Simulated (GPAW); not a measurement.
# O K-edge XANES of LiMnO2 (C2/m), part 2 of 3

What does one-electron theory with a core hole give for the O K edge of LiMnO2 (C2/m)?

GPAW 26.7.0; X-ray absorption from dipole matrix elements to empty bands, plane-wave PAW LDA+U.

So far. Step 2 (The field without a hole): The mesh shows a gap of 2.09 eV, so the hole is first treated in a charged cell, without the excited electron. Step 3 (Spectrum without a core hole, O atom 3): Main maxima below 24 eV (height): 0.3 eV (1.33), 2.3 eV (1.41) and 10.5 eV (2.39). A K edge sees empty p states; the first features are O p mixed into the empty d states of the Mn neighbours, and the broad ones above probably into the cations' higher empty bands.

## (4) Supercell without a hole, the energy reference

Level of this step: plane-wave PAW DFT, LDA+U, self-consistent field (GPAW).

The photon energy needs a difference of total energies, so the cell and mesh of the coming hole run are first run without a hole.

scf.py

```python
import numpy as np
from ase import Atoms
from ase.parallel import parprint, paropen
from gpaw import GPAW, PW, FermiDirac, Mixer, MixerDif, setup_paths
from gpaw.test import gen
setup_paths.insert(0, '.')
gen('O', name='nch1s', xcname='LDA', corehole=(1, 0, 0), write_xml=True)
from gpaw.mpi import world
world.barrier()

atoms = Atoms('Mn8O16Li8',
    cell=[[-0.35268205, 4.21481173, -4.80625565],
     [5.08805926, -1.40493724, -4.80625565],
     [-5.79342335, -1.40493724, -4.80625565]],
    scaled_positions=[[0, 0, 0],
     [0, 0.5, 0.5],
     [0.5, 0.25, 0.25],
     [0.5, 0.75, 0.75],
     [0.75, 0.875, 0.375],
     [0.75, 0.375, 0.875],
     [0.25, 0.125, 0.625],
     [0.25, 0.625, 0.125],
     [0.80844134, 0.15791713, 0.2674069],
     [0.80844134, 0.65791713, 0.7674069],
     [0.30844134, 0.40791713, 0.5174069],
     [0.30844134, 0.90791713, 0.0174069],
     [0.55844134, 0.53291713, 0.1424069],
     [0.55844134, 0.03291713, 0.6424069],
     [0.05844134, 0.78291713, 0.3924069],
     [0.05844134, 0.28291713, 0.8924069],
     [0.94155866, 0.21708287, 0.6075931],
     [0.94155866, 0.71708287, 0.1075931],
     [0.44155866, 0.46708287, 0.8575931],
     [0.44155866, 0.96708287, 0.3575931],
     [0.69155866, 0.59208287, 0.4825931],
     [0.69155866, 0.09208287, 0.9825931],
     [0.19155865, 0.84208287, 0.7325931],
     [0.19155865, 0.34208287, 0.2325931],
     [0.875, 0.9375, 0.6875],
     [0.875, 0.4375, 0.1875],
     [0.375, 0.1875, 0.9375],
     [0.375, 0.6875, 0.4375],
     [0.625, 0.8125, 0.0625],
     [0.625, 0.3125, 0.5625],
     [0.125, 0.0625, 0.3125],
     [0.125, 0.5625, 0.8125]],
    magmoms=[4.0, 4.0, 4.0, 4.0, -4.0, -4.0, -4.0, -4.0, 0.0, 0.0, 0.0, 0.0, 0.0, 0.0, 0.0, 0.0, 0.0, 0.0, 0.0, 0.0, 0.0, 0.0, 0.0, 0.0, 0.0, 0.0, 0.0, 0.0, 0.0, 0.0, 0.0, 0.0],
    pbc=True)
atoms.calc = calc = GPAW(legacy_gpaw=True, mode=PW(500), xc='LDA', setups={'Mn': ':d,4', 8: 'nch1s'},
    kpts={'size': (2, 2, 2), 'gamma': True}, occupations=FermiDirac(0.02),
    charge=0, mixer=MixerDif(0.05, 8, 50), maxiter=150,
    convergence={'density': 0.0001}, txt='scf.txt')
energy = atoms.get_potential_energy() + calc.get_reference_energy()
ef = calc.get_fermi_level()
out = dict(energy=energy, fermi=ef, forces=atoms.get_forces().tolist(), magmoms=atoms.get_magnetic_moments().tolist())
parprint(f'all-electron energy {energy:.4f} eV, Fermi level {ef:.4f} eV')
ev = np.array([[calc.get_eigenvalues(k, s) for k in range(len(calc.get_ibz_k_points()))] for s in range(calc.get_number_of_spins())])
out['homo'], out['lumo'], out['counts'] = ev[ev < ef].max(), ev[ev > ef].min(), sorted(set((ev < ef).sum((0, 2)).tolist()))
out['filled'] = (ev[:, 0] < ef).sum(1).tolist()
import json
with paropen('out.json', 'w') as f:
    json.dump(out, f)
```

Launch:

```console
OMP_NUM_THREADS=1 mpirun -n 4 gpaw python scf.py
```

Numbers of over 12 decimals in the logs are rounded to 6 here.

Log:

```text
Input parameters:
  convergence: {density: 0.0001}
  kpts: {gamma: True,
         size: (2, 2, 2)}
  maxiter: 150
  mixer: {backend: pulay,
          beta: 0.05,
          method: difference,
          nmaxold: 8,
          weight: 50}
  mode: {ecut: 500.0,
         name: pw}
  occupations: {fixmagmom: False,
                name: fermi-dirac,
                width: 0.02}
  setups: {8: nch1s,
           Mn: :d,4}

[...]
2s(2) :    -0.872866     1.079797
*s    :     0.127134
2p(4) :    -0.337925     0.876472
*p    :     0.662075
*d    :     0.000000
--------------------------------

Diagonalizing with gridspacing h=0.050

state   all-electron     PAW
-------------------------------
2s:      -0.872866    -0.873954
2p:      -0.337925    -0.341740
*d:                    0.050276
*f:                    0.077289
-------------------------------
all-electron energy -285924.9048 eV, Fermi level 5.5922 eV
[key lines of the parts left out:]
Converged after 19 iterations.
Dipole moment: (0.000004, 0.000006, 0.000019) |e|*Ang
Free energy:   -237.729540
Fermi level: 5.59221
```

It took 6.6 min on 4 MPI ranks of Arm Neoverse N1, shared host; peak memory 0.74 GiB; 26 min of CPU time.

Reference energy: -285924.905 eV with the cores included.

## (5) Spectrum with FCH, O atom 3

The holes are 6.4 Å apart. In GPAW the data set carries the hole's charge, so charge=0 means a charged cell and charge=-1 a neutral one. The excited electron is left out and a uniform background balances the charge. After the field has converged, empty bands are computed with the density fixed and the dipole matrix elements are summed.

xas.py

```python
import numpy as np
from ase import Atoms
from ase.parallel import parprint, paropen
from gpaw import GPAW, PW, FermiDirac, Mixer, MixerDif, setup_paths
from gpaw.test import gen
setup_paths.insert(0, '.')
gen('O', name='fch1s', xcname='LDA', corehole=(1, 0, 1), write_xml=True)
from gpaw.mpi import world
world.barrier()

atoms = Atoms('Mn8O16Li8',
    cell=[[-0.35268205, 4.21481173, -4.80625565],
     [5.08805926, -1.40493724, -4.80625565],
     [-5.79342335, -1.40493724, -4.80625565]],
    scaled_positions=[[0, 0, 0],
     [0, 0.5, 0.5],
     [0.5, 0.25, 0.25],
     [0.5, 0.75, 0.75],
     [0.75, 0.875, 0.375],
     [0.75, 0.375, 0.875],
     [0.25, 0.125, 0.625],
     [0.25, 0.625, 0.125],
     [0.80844134, 0.15791713, 0.2674069],
     [0.80844134, 0.65791713, 0.7674069],
     [0.30844134, 0.40791713, 0.5174069],
     [0.30844134, 0.90791713, 0.0174069],
     [0.55844134, 0.53291713, 0.1424069],
     [0.55844134, 0.03291713, 0.6424069],
     [0.05844134, 0.78291713, 0.3924069],
     [0.05844134, 0.28291713, 0.8924069],
     [0.94155866, 0.21708287, 0.6075931],
     [0.94155866, 0.71708287, 0.1075931],
     [0.44155866, 0.46708287, 0.8575931],
     [0.44155866, 0.96708287, 0.3575931],
     [0.69155866, 0.59208287, 0.4825931],
     [0.69155866, 0.09208287, 0.9825931],
     [0.19155865, 0.84208287, 0.7325931],
     [0.19155865, 0.34208287, 0.2325931],
     [0.875, 0.9375, 0.6875],
     [0.875, 0.4375, 0.1875],
     [0.375, 0.1875, 0.9375],
     [0.375, 0.6875, 0.4375],
     [0.625, 0.8125, 0.0625],
     [0.625, 0.3125, 0.5625],
     [0.125, 0.0625, 0.3125],
     [0.125, 0.5625, 0.8125]],
    magmoms=[4.0, 4.0, 4.0, 4.0, -4.0, -4.0, -4.0, -4.0, 0.0, 0.0, 0.0, 0.0, 0.0, 0.0, 0.0, 0.0, 0.0, 0.0, 0.0, 0.0, 0.0, 0.0, 0.0, 0.0, 0.0, 0.0, 0.0, 0.0, 0.0, 0.0, 0.0, 0.0],
    pbc=True)
atoms.calc = calc = GPAW(legacy_gpaw=True, mode=PW(500), xc='LDA', setups={'Mn': ':d,4', 8: 'fch1s'},
    kpts={'size': (2, 2, 2), 'gamma': True}, occupations=FermiDirac(0.02),
    charge=0, mixer=MixerDif(0.05, 8, 50), maxiter=150,
    convergence={'density': 0.0001}, txt='scf.txt')
energy = atoms.get_potential_energy() + calc.get_reference_energy()
ef = calc.get_fermi_level()
out = dict(energy=energy, fermi=ef, forces=atoms.get_forces().tolist(), magmoms=atoms.get_magnetic_moments().tolist())
parprint(f'all-electron energy {energy:.4f} eV, Fermi level {ef:.4f} eV')
ev = np.array([[calc.get_eigenvalues(k, s) for k in range(len(calc.get_ibz_k_points()))] for s in range(calc.get_number_of_spins())])
out['homo'], out['lumo'], out['counts'] = ev[ev < ef].max(), ev[ev > ef].min(), sorted(set((ev < ef).sum((0, 2)).tolist()))
out['filled'] = (ev[:, 0] < ef).sum(1).tolist()

from ase.units import Ha
from gpaw.xas import dipole_matrix_elements
nb = int(calc.get_number_of_electrons() / 2) + 217
top, nb = nb, nb + 8 + nb // 12
nscf = calc.fixed_density(kpts={'size': (3, 3, 2), 'gamma': True}, nbands=nb,
    convergence={'bands': top, 'eigenstates': 1e-5}, maxiter=60, txt='nscf.txt')
cell = atoms.cell.array
ops = [cell.T @ U.T @ np.linalg.inv(cell.T) for U in nscf.wfs.kd.symmetry.op_scc]
filled = [112, 112]  # bands filled in the ground state, by spin
E = np.arange(-6, 34, 0.1)
fwhm = np.interp(E, [4, 25], [0.9, 3.5])
Y, X, zero, highest = 0, 0, 1e9, 1e9
for spin in range(nscf.get_number_of_spins()):
    wfs = nscf.wfs
    A = dipole_matrix_elements(wfs.setups[8])
    eps = np.zeros((wfs.kd.nibzkpts, nb))
    d = np.zeros((3, A.shape[1], wfs.kd.nibzkpts, nb), complex)
    for kpt in wfs.kpt_u:
        if kpt.s == spin and 8 in kpt.P_ani:
            eps[kpt.k] = kpt.eps_n * Ha
            d[:, :, kpt.k] = (kpt.weight * wfs.nspins / 2) ** 0.5 * np.inner(A, kpt.P_ani[8])
    world.sum(eps)
    world.sum(d)
    T = np.einsum('amkn,bmkn->abkn', d, d.conj()).real
    T = sum(np.einsum('ai,ijkn,bj->abkn', R, T, R) for R in ops) / len(ops)
    empty = np.ones_like(eps, bool) & (np.arange(nb) >= filled[spin])
    zero, highest = min(zero, eps[empty].min()), min(highest, eps[:, top - 1].min())
    lines = [(eps, T, empty)] if spin == 0 else lines + [(eps, T, empty)]
for eps, T, empty in lines:
    f = np.einsum('aakn->akn', T).reshape(3, -1)
    x = eps.ravel() - zero
    w = np.interp(x, E, fwhm) / 2.35482
    g = np.exp(-0.5 * ((E[:, None] - x) / w) ** 2) / (w * (2 * np.pi) ** 0.5)
    Y = Y + (f * empty.ravel()) @ g.T
    X = X + (f * ~empty.ravel()) @ g.T
out.update(E=E.round(2).tolist(), xas=Y.tolist(), xes=X.tolist(), zero=zero, valid=highest - zero, nk=len(eps), nb=nb)
for i in range(0, len(E), 10):
    parprint(f'{E[i]:7.2f}', *(f'{v:10.3e}' for v in Y[:, i]))
import json
with paropen('out.json', 'w') as f:
    json.dump(out, f)
```

Launch:

```console
OMP_NUM_THREADS=1 mpirun -n 4 gpaw python xas.py
```

Log:

```text
Input parameters:
  convergence: {density: 0.0001}
  kpts: {gamma: True,
         size: (2, 2, 2)}
  maxiter: 150
  mixer: {backend: pulay,
          beta: 0.05,
          method: difference,
          nmaxold: 8,
          weight: 50}
  mode: {ecut: 500.0,
         name: pw}
  occupations: {fixmagmom: False,
                name: fermi-dirac,
                width: 0.02}
  setups: {8: fch1s,
           Mn: :d,4}

Initialize ...

[... PAW data sets ...]

Reference energy: -285136.508526  # eV

Spin-polarized calculation.
Initial magnetic moment: 0.000000

[... convergence settings ...]
Symmetries present (total): 1
  [... symmetry matrices ...]

8 k-points: 2 x 2 x 2 Monkhorst-Pack grid + [1/4,1/4,1/4]
8 k-points in the irreducible part of the Brillouin zone
       k-points in crystal coordinates                weights
   0:     0.00000000    0.00000000    0.00000000          1/8
   1:     0.00000000    0.00000000    0.50000000          1/8
   2:     0.00000000    0.50000000    0.00000000          1/8
   3:     0.00000000    0.50000000    0.50000000          1/8
   4:     0.50000000    0.00000000    0.00000000          1/8
   5:     0.50000000    0.00000000    0.50000000          1/8
   6:     0.50000000    0.50000000    0.00000000          1/8
   7:     0.50000000    0.50000000    0.50000000          1/8

Wave functions: Plane wave expansion
  Cutoff energy: 500.000 eV
  Number of coefficients (min, max): 7440, 7486
  Pulay-stress correction: 0.000000 eV/Ang^3 (de/decut=0.000000)
  Using FFTW library
  Wavefunction extrapolation:
    Improved wavefunction reuse through dual PAW basis

Occupation numbers: Fermi-Dirac:
  width: 0.0200  # eV

Eigensolver
   Davidson(niter=2)

Densities:
  Coarse grid: 35*40*40 grid
  Fine grid: 70*80*80 grid
  Total Charge: 1.000000

Density mixing:
  Method: difference
  Backend: pulay
  Linear mixing parameter: 0.05
  old densities: 8
  Width of damping distribution: 1.1
  Damping of long wavelength oscillations: 50

[... Hamiltonian set-up ...]
Number of atoms: 32
Number of atomic orbitals: 200
Number of bands in calculation: 139
Number of valence electrons: 224
Bands to converge: occupied

... initialized

Initializing position-dependent things.

Density initialized from atomic densities
Creating initial wave functions:
  139 bands from LCAO basis set

                     Mn

                  Li

                      O
              Mn     Mn    Mn
             O      Mn    O
                   O     Li     O
          LO    O Li   LiO    OLi
         O      Li    O
               O            O
              Mn    On     Mn
                   O

                       Li

Atomic positions and initial magnetic moments

Positions:
   0 Mn     0.000000    0.000000    0.000000    ( 0.0000,  0.0000,  4.0000)
   1 Mn    -0.352682   -1.404937   -4.806256    ( 0.0000,  0.0000,  4.0000)
   2 Mn    -0.352682    1.404937   -4.806256    ( 0.0000,  0.0000,  4.0000)
   3 Mn    -0.705364    0.000000   -9.612511    ( 0.0000,  0.0000,  4.0000)
   4 Mn     2.015007    1.404937   -9.612511    ( 0.0000,  0.0000, -4.0000)
   5 Mn    -3.425735    1.404937   -9.612511    ( 0.0000,  0.0000, -4.0000)
   6 Mn    -3.073053    0.000000   -4.806256    ( 0.0000,  0.0000, -4.0000)
[...]
29 Li    -1.889208    1.404937   -7.209383    ( 0.0000,  0.0000,  0.0000)
  30 Li    -1.536526    0.000000   -2.403128    ( 0.0000,  0.0000,  0.0000)
  31 Li    -1.889208   -1.404937   -7.209383    ( 0.0000,  0.0000,  0.0000)

Unit cell:
           periodic     x           y           z      points  spacing
  1. axis:    yes   -0.352682    4.214812   -4.806256    35     0.1541
  2. axis:    yes    5.088059   -1.404937   -4.806256    40     0.1629
  3. axis:    yes   -5.793423   -1.404937   -4.806256    40     0.1707

  Lengths:   6.402274   7.138788   7.657525
[...]
5 Mn ( 0.000000,  0.000000, -3.719166)
   6 Mn ( 0.000000,  0.000000, -3.719203)
   7 Mn ( 0.000000,  0.000000, -3.721474)
   8 O  ( 0.000000,  0.000000, -0.154022)
   9 O  ( 0.000000,  0.000000, -0.036694)
  10 O  ( 0.000000,  0.000000, -0.038239)
  11 O  ( 0.000000,  0.000000, -0.037627)
  12 O  ( 0.000000,  0.000000,  0.036946)
  13 O  ( 0.000000,  0.000000,  0.033861)
  14 O  ( 0.000000,  0.000000,  0.033923)
[...]
21 O  ( 0.000000,  0.000000, -0.040036)
  22 O  ( 0.000000,  0.000000, -0.040626)
  23 O  ( 0.000000,  0.000000, -0.035968)
  24 Li ( 0.000000,  0.000000,  0.000016)
  25 Li ( 0.000000,  0.000000,  0.001443)
  26 Li ( 0.000000,  0.000000,  0.000292)
  27 Li ( 0.000000,  0.000000, -0.000087)
  28 Li ( 0.000000,  0.000000, -0.000521)
  29 Li ( 0.000000,  0.000000,  0.002689)
  30 Li ( 0.000000,  0.000000,  0.002852)
  31 Li ( 0.000000,  0.000000, -0.000295)

Energy contributions relative to reference atoms: (reference = -285136.508526)

Kinetic:       +217.130335
Potential:     -222.269155
External:        +0.000000
XC:            -264.766876
Entropy (-ST):   -0.000000
Local:           +0.497040
SIC:             +0.000000
--------------------------
Free energy:   -269.408656
Extrapolated:  -269.408656

Spin contamination: 16.499307 electrons
Showing only first 2 kpts
                      Up                     Down
 Kpt  Band  Eigenvalues  Occupancy  Eigenvalues  Occupancy
  0   110      4.36690    1.00000      4.34407    1.00000
  0   111      4.45711    1.00000      4.54168    1.00000
  0   112      6.21274    0.00000      6.87760    0.00000
  0   113      6.35887    0.00000      6.94470    0.00000

  1   110      4.31298    1.00000      4.31903    1.00000
  1   111      4.40387    1.00000      4.39397    1.00000
  1   112      6.25043    0.00000      7.00547    0.00000
  1   113      6.46434    0.00000      7.14488    0.00000

Fermi level: 5.41728

Gap: 1.478 eV
Transition (v -> c):
  (s=1, k=7, n=111, [0.50, 0.50, 0.50]) -> (s=0, k=3, n=112, [0.00, 0.50, 0.50])
Direct/indirect transitions are different
Direct gap: 1.575 eV
Transition at: (s=1->0, k=7, n=111, [0.50, 0.50, 0.50])

Forces in eV/Ang:
  0 Mn    0.92196    2.35767    1.61294
  1 Mn   -0.05889   -0.37636   -0.16153
  2 Mn    0.89196   -2.25434    1.52671
  3 Mn   -0.08366    0.27608    0.02505
  4 Mn   -1.45223    0.02420    0.69204
  5 Mn    0.36421   -0.07847    0.06995
  6 Mn   -0.09138   -0.12356    0.03530
[...]
29 Li   -0.34433   -0.49531   -0.48865
 30 Li   -0.34659    0.44921   -0.43253
 31 Li   -0.02080   -0.02282   -0.01726
Scalar-relativistic atomic LDA calculation for O (Oxygen, Z=8)
Core hole in 1s state (1s occupation: 1.0)
300 radial gridpoints.
|------------------------------------------------|
|------------------------------------------------|
[... the atom generator's iteration count ...]

Energy contributions:
-------------------------
Kinetic:      +54.046737
XC:            -5.876031
Potential:   -102.458324
-------------------------
Total:        -54.287618

state      eigenvalue         ekin         rmax
-----------------------------------------------
1s^1.0 :   -21.731873    30.611423        0.127
2s^2.0 :    -1.594915     4.066245        0.801
2p^4.0 :    -1.067100     3.825706        0.682
-----------------------------------------------
(units: Bohr and Hartree)

Generating PAW setup
Kinetic energy of the core from tauc = 30.636371
Cutoffs:
rc(s)=1.300
rc(p)=1.130
rc(d)=1.170
rc(vbar)=1.300
rc(comp)=1.260
rc(nct)=1.300

Kinetic energy of the core states: 30.611423
Charge: 1.0
Core electrons: 1.0
Valence electrons: 6.0
Pseudo-core charge: 0.000198
Shape function alpha=6.299
Pseudo-electron charge 5.280306
state    eigenvalue         norm
--------------------------------
2s(2) :    -1.594915     1.065643
*s    :    -0.594915
2p(4) :    -1.067100     0.787205
*p    :    -0.067100
*d    :     0.000000
--------------------------------

Diagonalizing with gridspacing h=0.050

state   all-electron     PAW
-------------------------------
2s:      -1.594915    -1.596334
2p:      -1.067100    -1.073375
*d:                   -0.060686
*f:                   -0.013559
-------------------------------
all-electron energy -285405.9172 eV, Fermi level 5.4173 eV
  -6.00  3.138e-59  2.147e-60  7.138e-59
  -5.00  7.838e-43  7.299e-44  1.837e-42
  -4.00  2.147e-29  2.928e-30  5.222e-29
  -3.00  6.508e-19  1.485e-19  1.657e-18
  -2.00  2.212e-11  1.045e-11  5.955e-11
  -1.00  8.607e-07  1.070e-06  2.477e-06
  -0.00  4.077e-05  1.517e-04  1.243e-04
[...]
31.00  1.360e-04  1.843e-04  1.225e-04
  32.00  1.144e-04  1.665e-04  9.847e-05
  33.00  9.636e-05  1.344e-04  8.818e-05
[key lines of the parts left out:]
Converged after 33 iterations.
Dipole moment: (-0.153952, 0.466627, 0.285910) |e|*Ang
```

Run time: 28 min. Hardware: 4 MPI ranks; peak memory 0.98 GiB; 1.9 h of CPU time.

The O K spectrum, O atom 3, full core hole (charged cell) (energy from the lowest empty level; intensity scaled to a mean of 1 over the first 20 eV; polarised curves are means over the symmetry-equivalent atoms):

| E (eV) | isotropic | ε ∥ x | ε ∥ y | ε ∥ z |
| --- | --- | --- | --- | --- |
| -2.00 | 0.00 | 0.00 | 0.00 | 0.00 |
| -1.25 | 0.00 | 0.00 | 0.00 | 0.00 |
| -0.50 | 0.22 | 0.11 | 0.24 | 0.33 |
| 0.25 | 0.93 | 0.33 | 1.50 | 0.95 |
| 1.00 | 0.42 | 0.34 | 0.50 | 0.42 |
| 1.75 | 0.96 | 1.26 | 0.73 | 0.91 |
| 2.50 | 1.20 | 1.57 | 1.01 | 1.02 |
| 3.25 | 0.93 | 0.77 | 1.25 | 0.76 |
| 4.00 | 0.18 | 0.15 | 0.23 | 0.15 |
| 4.75 | 0.13 | 0.22 | 0.08 | 0.09 |
| 5.50 | 0.65 | 0.87 | 0.49 | 0.58 |
| 6.25 | 1.60 | 1.91 | 1.35 | 1.55 |
| 7.00 | 2.04 | 2.40 | 1.72 | 2.02 |
| 7.75 | 1.99 | 2.32 | 1.75 | 1.90 |
| 8.50 | 2.02 | 2.22 | 1.88 | 1.96 |
| 9.25 | 2.12 | 1.80 | 2.42 | 2.14 |
| 10.00 | 2.22 | 1.49 | 2.96 | 2.22 |
| 10.75 | 1.94 | 1.36 | 2.59 | 1.87 |
| 11.50 | 1.39 | 1.11 | 1.73 | 1.32 |
| 12.25 | 0.95 | 0.79 | 1.08 | 0.98 |
| 13.00 | 0.72 | 0.56 | 0.74 | 0.87 |
| 13.75 | 0.63 | 0.46 | 0.52 | 0.89 |
| 14.50 | 0.58 | 0.43 | 0.44 | 0.87 |
| 15.25 | 0.53 | 0.43 | 0.46 | 0.70 |
| 16.00 | 0.48 | 0.42 | 0.50 | 0.51 |
| 16.75 | 0.46 | 0.40 | 0.57 | 0.41 |
| 17.50 | 0.47 | 0.36 | 0.66 | 0.41 |
| 18.25 | 0.48 | 0.33 | 0.69 | 0.43 |
| 19.00 | 0.45 | 0.31 | 0.62 | 0.41 |
| 19.75 | 0.40 | 0.31 | 0.50 | 0.38 |
| 20.50 | 0.38 | 0.35 | 0.42 | 0.36 |
| 21.25 | 0.40 | 0.43 | 0.41 | 0.37 |
| 22.00 | 0.47 | 0.54 | 0.44 | 0.43 |
| 22.75 | 0.55 | 0.67 | 0.48 | 0.51 |
| 23.50 | 0.62 | 0.78 | 0.50 | 0.58 |
| 24.25 | 0.67 | 0.87 | 0.50 | 0.64 |
| 25.00 | 0.71 | 0.96 | 0.49 | 0.69 |
| 25.75 | 0.78 | 1.09 | 0.48 | 0.77 |
| 26.50 | 0.90 | 1.26 | 0.52 | 0.92 |
| 27.25 | 1.06 | 1.43 | 0.64 | 1.12 |
| 28.00 | 1.23 | 1.53 | 0.83 | 1.32 |
| 28.75 | 1.34 | 1.53 | 1.07 | 1.41 |
| 29.50 | 1.36 | 1.42 | 1.30 | 1.35 |
| 30.25 | 1.30 | 1.26 | 1.46 | 1.19 |
| 31.00 | 1.20 | 1.10 | 1.49 | 0.99 |
| 31.75 | 1.07 | 0.97 | 1.40 | 0.84 |

Main maxima below 24 eV (height): 0.2 eV (0.94), 2.8 eV (1.24), 7.1 eV (2.05) and 9.9 eV (2.23). 

The hole costs E(hole) − E(ground) = 518.99 eV, and the lowest empty level of the hole cell on the spectrum's mesh lies at 6.21 eV, which puts the zero at 525.20 eV.

[end of part 2 of 3]

[Banner, clock and machine lines of the logs are left out without a mark of their own.]

[Logs are printed without paths, hosts, clocks, repeated set-up lines and the standing remarks that a program may print on its own settings, such as how far it seeks lower states.]

[Hosts, paths, dates, database ids (printed as entryN), source tags and the programs' standing remarks are cut or masked in the printed files.]

[Lists of maxima count a maximum above −3 eV only where it reaches 4 % of the highest in the window and stands out from its surroundings by 2 % of it (1.5 % where it reaches 55 %); shoulders and weaker maxima are passed over, and of the rest the first, up to two pre-edge ones and the few strongest are named.]
